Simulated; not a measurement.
# WS2 (layers cut from the bulk crystal): band gap by G0W0 on PBE, part 2 of 2

Wanted: the fundamental gap of WS2 (layers cut from the bulk crystal) with a many-body correction, and what it costs.

PBE, then G0W0 on it, plane waves, PAW. Known limits of the many-body steps: not at the basis limit; coarse mesh for a sheet; no spin-orbit coupling.

So far. Step 2 (The PBE band structure): The gap is direct, at (0.333, 0.333, 0.000).

## (3) G0W0 on the 9×9×1 mesh

G0W0 replaces the xc potential by the self-energy, built once from these orbitals. Only a window of levels is corrected, while the sums run over the empty bands that the input names. This step takes PAW set soft_1 files.

This step: G0W0 on PBE, plane waves, PAW; PAW set soft_1.

Input file input.yaml:

```yaml
crystal:
  lattice:
    - [3.1596916238, 0.0, 0.0]
    - [-1.5798458119, 2.7363732143, 0.0]
    - [0.0, 0.0, 29.5]
  atoms:
    - { symbol: S, position: [0.6666666667, 0.3333333333, 0.4465721937] }
    - { symbol: W, position: [0.3333333333, 0.6666666667, 0.5] }
    - { symbol: S, position: [0.6666666667, 0.3333333333, 0.5534278063] }
  periodic: [true, true, false]
kpoints:
  mp_grid: { grid: [9, 9, 1] }
hamiltonian:
  xc: pbe
  pseudopotentials: { kind: paw, paw: { folder: soft_1 } }
scf:
  occupations: { method: fixed }
  convergence: { dr2_threshold: 1.0e-10 }
gw:
  n_empty_bands: 339
  ecut_chi: 70.0
  qp_bands: [v2, c2]
  qp_kpoints: band_edges
  screening: { model: contour_deformation }
```

Command:

```sh
> dft run input.yaml --threads 2 --pin off --max-ram 73728MiB --backend cuda --events-out ev --progress --plain --runs-dir out --devices 1 --max-vram 13GiB
```

Numbers of over 12 decimals in the logs are rounded to 6 here.

The program printed:

```text
GPUs: using 1 of 1 available (devices: 1).
[...]
GPU FFT provider: cuFFT
GPU libraries: cuBLAS 13.8.2, cuFFT 12.4.0, cuSOLVER 12.3.4
Crystal: 3 atoms, lattice volume = 255.060 Å³
Basis set: ecut = 420 eV, 4935 PW (Γ)
Bands: 17, of which v1, the nominal top of the filled ones, is band 13 counted from 1 (12 counted from 0)
Symmetry: 12 space group operations
[...]
k-points: 12 of 81 (time reversal used)
[...]
GPU buffer pool allocated for 115200 grid points (all kernels)
[...]
SCF iter   1: F=—  HF=-12192.942532 eV  |F-HF|=—  |Δ(HF+E_count)|=         —  Δρ=2.15e-2  dr2=1.36e0  ethr=3.10e-3  ⟨swp⟩=7.8  Hψ=1484  notcnv=0  defer=17
[...]
SCF iter  12: F=-12192.525970 eV  HF=-12192.525970 eV  |F-HF|=3.64e-12  |Δ(HF+E_count)|=  3.80e-10  Δρ=8.44e-8  dr2=2.16e-11  ethr=1.00e-12  ⟨swp⟩=12.0  Hψ=1663  notcnv=0
SCF 1 converged in 12 iterations: F = -12192.525970 eV  dr2 = 2.16e-11
[...]
NSCF: frozen V_eff on 12 k-points, pencils in batches of 32, up to order 68
the band table was solved once the SCF had ended and its energy, with any forces and stress, was formed, with the checks that follow a solve (1952 applications of the Hamiltonian). They found nothing against the state; the energy, forces and stress were not computed again (output.eigenvalues in the input reference)
[...]
NSCF: frozen V_eff on 12 k-points
G₀W₀ screening: q 1/12
[... further progress lines ...]
[...]
SCF converged after 12 iterations
Free energy (F): -12192.525970 eV
[...]
Internal energy: -12192.525970 eV  (E = F + TS)
E sigma→0 (E₀):  -12192.525970 eV
Fermi energy:    -5.685149 eV
[...]
--- Band table (eV; the first three rows and the last of 12) ---
  k-point 0: bands = [... 9 lower, -7.8795, -7.2531, -7.2531, -5.8174, -2.7460, -2.7460, -2.6145, -2.6145]
  k-point 1: bands = [... 9 lower, -8.2984, -7.5648, -7.0597, -5.9174, -3.0747, -2.8801, -2.7881, -2.3822]
  k-point 2: bands = [... 9 lower, -8.1891, -7.7853, -7.2769, -6.4189, -3.4316, -3.0667, -2.6307, -1.6883]
  k-point 11: bands = [... 9 lower, -9.5816, -8.9738, -8.1155, -5.6851, -3.7654, -2.3914, -1.6128, -0.0451]
--- G₀W₀: contour deformation, 6 samples at zero and on the imaginary axis and 3 off it, 81 q-points, 339 empty bands' worth ---
  eigenvalues of the whole cell's RPA ε∞ on this k-mesh (on a slab, of 1 + 4πα/V) = 1.1677, 3.6207, 3.6207; static W/v taken at q = 0 is 0.490893
  gw.qp_kpoints: band_edges: 10 of 12 stored k-points solved, in 1 pass; an edge of the gap read off the rows below is read off those points alone
    valence top: of the k-points left out ik 8 came nearest to being solved in a further pass, in band 13 (counted from 1, as in the quasiparticle table): it holds the edge there only if its correction is more favourable than any solved in that band by at least 0.578 eV; those differ by 0.174 eV
    conduction bottom: of the k-points left out ik 7 came nearest to being solved in a further pass, in band 14 (counted from 1, as in the quasiparticle table): it holds the edge there only if its correction is more favourable than any solved in that band by at least 0.550 eV; those differ by 0.152 eV
    ik  band        ε_KS         Σx   Σc(E_QP)       V_xc       Z   E_QP_lin       E_QP  E_QP is
     0    12     -7.2531   -20.2135     1.6940   -18.3076  0.7373    -7.4661    -7.4651  root
     0    13     -5.8174   -18.1773     0.8771   -17.0576  0.7412    -6.0612    -6.0600  root
     0    14     -2.7460   -13.6910    -3.8851   -18.3336  0.7409    -1.9732    -1.9885  root
     0    15     -2.7460   -13.6910    -3.8851   -18.3336  0.7409    -1.9732    -1.9885  root
     1    12     -7.0597   -18.7594     2.0886   -16.2950  0.7380    -7.4388    -7.4354  root
     1    13     -5.9174   -18.5674     0.9460   -17.3941  0.7396    -6.1457    -6.1447  root
     1    14     -3.0747   -13.1495    -3.5973   -17.3976  0.7380    -2.4125    -2.4240  root
     1    15     -2.8801   -13.6185    -3.9269   -18.2931  0.7464    -2.1181    -2.1325  root
     2    12     -7.2769   -18.2572     2.3993   -15.4066  0.7315    -7.7337    -7.7282  root
     2    13     -6.4189   -18.9758     1.1838   -17.5711  0.7344    -6.6408    -6.6397  root
     2    14     -3.4316   -12.7979    -3.5472   -16.9503  0.7452    -2.8172    -2.8263  root
     2    15     -3.0667   -14.4398    -3.7073   -18.8435  0.7337    -2.3570    -2.3702  root
     3    12     -7.2351   -19.5397     2.1269   -17.1091  0.7328    -7.5412    -7.5388  root
     3    13     -6.9261   -18.5843     1.4229   -16.8946  0.7307    -7.1948    -7.1929  root
     3    14     -3.1033   -13.5779    -3.8545   -18.0725  0.7381    -2.4518    -2.4633  root
     3    15     -3.0672   -15.3963    -3.9652   -20.0805  0.7328    -2.3338    -2.3483  root
     4    12     -6.9354   -19.0723     2.1041   -16.6435  0.7371    -7.2626    -7.2601  root
     4    13     -6.7210   -18.1319     1.4950   -16.3004  0.7390    -7.0602    -7.0575  root
     4    14     -2.7946   -16.5222    -4.3204   -21.5904  0.7264    -2.0295    -2.0469  root
     4    15     -2.4846   -14.7948    -4.3366   -19.8048  0.7225    -1.7945    -1.8112  root
     5    12     -6.9415   -18.5893     2.2301   -15.9511  0.7378    -7.3537    -7.3496  root
     5    13     -6.2144   -19.0485     1.0987   -17.7375  0.7361    -6.4277    -6.4268  root
     5    14     -3.4633   -12.8879    -3.4678   -16.9714  0.7447    -2.8384    -2.8477  root
     5    15     -3.0074   -14.0047    -3.7370   -18.4246  0.7345    -2.3117    -2.3246  root
     6    12     -7.1930   -18.7508     2.4032   -15.9267  0.7317    -7.6186    -7.6140  root
     6    13     -6.6151   -19.3854     1.3189   -17.8546  0.7323    -6.8280    -6.8270  root
     6    14     -3.6077   -13.2553    -3.5051   -17.3796  0.7464    -2.9795    -2.9885  root
     6    15     -2.8760   -14.7366    -4.0466   -19.4785  0.7308    -2.1661    -2.1807  root
     9    12     -7.4151   -19.0690     2.5369   -16.1140  0.7263    -7.8381    -7.8333  root
     9    13     -6.4555   -19.2775     1.1956   -17.8805  0.7348    -6.6577    -6.6568  root
     9    14     -3.3963   -13.5212    -3.5219   -17.6509  0.7450    -2.7795    -2.7886  root
     9    15     -2.4624   -16.2573    -4.5410   -21.5400  0.7185    -1.6999    -1.7207  root
    10    12     -7.8654   -19.4076     2.7146   -16.2789  0.7153    -8.2851    -8.2795  root
    10    13     -6.0678   -18.7877     0.8332   -17.7604  0.7415    -6.2626    -6.2619  root
    10    14     -3.2676   -15.7411    -3.6621   -20.0722  0.7373    -2.5873    -2.5987  root
    10    15     -2.1892   -12.4888    -4.2410   -17.4597  0.7391    -1.4432    -1.4593  root
    11    12     -8.1155   -19.8636     2.8254   -16.6436  0.7062    -8.5156    -8.5100  root
    11    13     -5.6851   -18.8194     0.5074   -18.1494  0.7446    -5.8481    -5.8477  root
    11    14     -3.7654   -15.8388    -3.4053   -19.9091  0.7453    -3.0910    -3.1005  root
    11    15     -2.3914   -12.1305    -4.1599   -17.0045  0.7429    -1.6627    -1.6772  root
```

The job ended after 49 s (1 × NVIDIA H100 80GB HBM3 (shared by 6 runs) with 2 threads of AMD EPYC 7R13 (Zen 3), shared host; peak memory 1.7 GiB).

Numbers from this step:

| Quantity | Value |
| --- | --- |
| bands summed | 352 |
| plane waves in the screening matrix | 329 |
| q-points in the mesh | 81 |
| G0W0 gap on the mesh | 2.747 eV |
| k of the valence top | 0.3333, 0.3333, 0 |
| k of the conduction bottom | 0.3333, 0.3333, 0 |
| starting gap on the mesh | 1.920 eV |
| Z at the valence top | 0.7446 |
| Z at the conduction bottom | 0.7453 |
| least direct G0W0 gap on the computed points | 2.747 eV |

The gap on the mesh goes from 1.92 eV to 2.75 eV, a correction of +0.83 eV. Between the two edge states, bare exchange in place of the xc potential would open the gap by 4.74 eV, and correlation takes back 3.91 eV.

Limits: finite bands, cutoff and mesh; coarse mesh for a sheet; no spin-orbit coupling. v1 is the top filled band, c1 the lowest empty one. The levels before and after the correction (eV, zero at the valence-band top of each column):

|  | conduction bottom | valence top |
| --- | --- | --- |
| Kohn-Sham | 1.92 | 0.00 |
| G0W0 | 2.75 | 0.00 |

|  | level | occupation | energy (eV) |
| --- | --- | --- | --- |
| Kohn-Sham | (0.333 0.333 0) v2 | 2 | -2.430 |
| Kohn-Sham | (0.333 0.333 0) v1 | 2 | 0.000 |
| Kohn-Sham | (0.333 0.333 0) c1 | 0 | 1.920 |
| Kohn-Sham | (0.333 0.333 0) c2 | 0 | 3.294 |
| G0W0 | (0.333 0.333 0) v2 | 2 | -2.662 |
| G0W0 | (0.333 0.333 0) v1 | 2 | 0.000 |
| G0W0 | (0.333 0.333 0) c1 | 0 | 2.747 |
| G0W0 | (0.333 0.333 0) c2 | 0 | 4.170 |

The parts of the quasiparticle energy at the two band edges (eV; QP = start + Σx + Σc − Vxc):

```
 run               edge  start      Σx     Σc     Vxc     Z     QP
G0W0        valence top  -5.69  -18.82   0.51  -18.15  0.74  -5.85
G0W0  conduction bottom  -3.77  -15.84  -3.41  -19.91  0.75  -3.10
```

## (4) What spin-orbit coupling does to the gap

Spin-orbit coupling can split or shift the edges; a non-collinear run measures by how much.

This step: DFT, PBE with spin-orbit coupling, plane waves, PAW; PAW set soft_1.

Input file input.yaml:

```yaml
crystal:
  lattice:
    - [3.1596916238, 0.0, 0.0]
    - [-1.5798458119, 2.7363732143, 0.0]
    - [0.0, 0.0, 29.5]
  atoms:
    - { symbol: S, position: [0.6666666667, 0.3333333333, 0.4465721937] }
    - { symbol: W, position: [0.3333333333, 0.6666666667, 0.5] }
    - { symbol: S, position: [0.6666666667, 0.3333333333, 0.5534278063] }
  periodic: [true, true, false]
kpoints:
  mp_grid: { grid: [9, 9, 1] }
  band_path:
    path: [[0.0, 0.0, 0.0], [0.5, 0.0, 0.0], [0.3333333333, 0.3333333333, 0.0]]
    npoints: 1
hamiltonian:
  xc: pbe
  pseudopotentials: { kind: paw_fr, paw: { folder: soft_1 } }
scf:
  occupations: { method: fixed }
  n_extra_bands: 10
magnetization:
  noncollinear: true
  spin_orbit: true
output:
  eigenvalues: true
```

The program printed:

```text
[...]
GPUs: using 1 of 1 available (devices: 1).
[...]
non-collinear run that drives no moment, with spin-orbit: no starting moment large enough to seed its density (crystal.atoms[].spin), no starting occupations that ask for one, no magnetisation constraint and no magnetic field, so the semilocal B_xc is pinned to zero
[...]
GPU FFT provider: cuFFT
GPU libraries: cuBLAS 13.8.2, cuFFT 12.4.0, cuSOLVER 12.3.4
Crystal: 3 atoms, lattice volume = 255.060 Å³
Basis set: ecut = 420 eV, 4935 PW (Γ)
Bands: 36, of which v1, the nominal top of the filled ones, is band 26 counted from 1 (25 counted from 0)
Symmetry: 12 space group operations + 12 with time reversal
[...]
k-points: 12 of 81 (time reversal used)
Projection manifold: j_resolved (fully-relativistic pseudo-atomic orbitals)
[...]
GPU buffer pool allocated for 115200 grid points (all kernels)
[...]
SCF iter   1: F=—  HF=-12217.597870 eV  |F-HF|=—  |Δ(HF+E_count)|=         —  Δρ=2.21e-2  dr2=1.44e0  dr2_m=0.00e0 (ungated)  ethr=3.10e-3  |M|=0.00e0 ∫|m|=0.00e0 μB  |m|>n=0.0e0 m-floor=0.0e0 τ_xc=0.0e0  β_m=0.30  ⟨swp⟩=7.8  Hψ=2907  notcnv=0  defer=61
[...]
SCF iter   9: F=-12217.151001 eV  HF=-12217.151001 eV  |F-HF|=2.66e-8  |Δ(HF+E_count)|=   1.93e-8  Δρ=3.06e-6  dr2=3.20e-8  dr2_m=0.00e0 (ungated)  ethr=3.85e-10  |M|=0.00e0 ∫|m|=0.00e0 μB  |m|>n=0.0e0 m-floor=0.0e0 τ_xc=0.0e0  ⟨swp⟩=30.2  Hψ=4034  notcnv=0
SCF 1 converged in 9 iterations: F = -12217.151001 eV  dr2 = 3.20e-8
[...]
SCF converged after 9 iterations
Magnetization: |M| = 0.0000 μB,  M = (+0.0000, +0.0000, +0.0000) μB
Absolute magnetization: 0.0000 μB (∫|m|)
  site 0: m = (+0.0000, +0.0000, +0.0000) μB, |m| = 0.0000 μB  (R = 0.99 Å)
  site 1: m = (+0.0000, +0.0000, +0.0000) μB, |m| = 0.0000 μB  (R = 0.99 Å)
  site 2: m = (+0.0000, +0.0000, +0.0000) μB, |m| = 0.0000 μB  (R = 0.99 Å)
Free energy (F): -12217.151001 eV
[...]
Internal energy: -12217.151001 eV  (E = F + TS)
E sigma→0 (E₀):  -12217.151001 eV
Fermi energy:    -5.466420 eV
[...]
--- Band table (eV; the first three rows and the last of 12) ---
  k-point 0: bands = [... 22 lower, -7.1426, -7.1426, -5.7850, -5.7850, -2.8240, -2.8240, -2.7970, -2.7970, ... 6 higher]
  k-point 1: bands = [... 22 lower, -7.0586, -7.0586, -5.8921, -5.8921, -3.1452, -3.1452, -2.8426, -2.8426, ... 6 higher]
  k-point 2: bands = [... 22 lower, -7.2749, -7.2749, -6.3966, -6.3966, -3.4870, -3.4870, -3.0257, -3.0257, ... 6 higher]
  k-point 11: bands = [... 22 lower, -8.1540, -8.0848, -5.8861, -5.4664, -3.8052, -3.7698, -2.4052, -2.3766, ... 6 higher]
```

Run time: 8.5 s. Hardware: 1 × NVIDIA H100 80GB HBM3 (shared by 6 runs) with 2 threads; peak memory 0.95 GiB; 7 s of CPU time.

Numbers from this step:

* gap: 1.661 eV
* valence top at: K
* conduction bottom at: K
* least direct gap: 1.661 eV
* cell height: 29.5 Å
* thickness between outer atoms: 3.152 Å
* ionisation potential (top face): 5.466 eV
* electron affinity (top face): 3.805 eV

The gap stands −0.26 eV against PBE.

With spin-orbit coupling the PBE gap goes from 1.920 eV to 1.661 eV, a change of −0.259 eV, read at the same corners and edge points and on the mesh. Added to the G0W0 gap, 2.747 eV, it gives 2.489 eV.

## (5) Results

```yaml
pbe_gap: 1.92 eV, direct
g0w0_gap_on_the_mesh: 2.75 eV, from k = (0.333, 0.333, 0.000) to k = (0.333, 0.333, 0.000)
with_the_spin_orbit_change: 2.49 eV
gw_settings: 9×9×1 mesh, 339 empty bands, screening to 70 eV, PAW set soft_1 files
known_limits: not at the basis limit; coarse mesh for a sheet
```

**Reading.** G0W0 changes the gap by +0.83 eV, from 1.92 eV to 2.75 eV on the mesh: the valence edge shifts by −0.16 eV and the conduction edge by +0.66 eV on the run's own scale; in a sheet such absolute shifts are far from their band limit. Z is 0.74 and 0.75 at the edges, as usual for well-defined quasiparticles. The GW step took 49 s, about 4.6 times the 11 s of the PBE step. The run is at finite bands, cutoff and mesh; with a second rung (148 bands and 38 eV gave 2.77 eV, 352 bands and 70 eV 2.75 eV), a line in one over the bands estimates the limit at 2.73 eV on this mesh. The mesh in the plane is coarse for a sheet; gap and any exciton binding can still move on denser ones.

[Paths, hosts, dates, memory and timing lines, banners, echoed tables and standing remarks are left out of the program output.]

[Logs are printed without paths, hosts, clocks, repeated set-up lines and the standing remarks that a program may print on its own settings, such as how far it seeks lower states.]

[Runs of the session that timed out or met a known fault of the program may be left out.]

[Cells called generated may have been cut or substituted from an entry of the Crystallography Open Database or the Materials Project.]

[Hosts, paths, dates, database ids (printed as entryN), source tags and the programs' standing remarks are cut or masked in the printed files.]
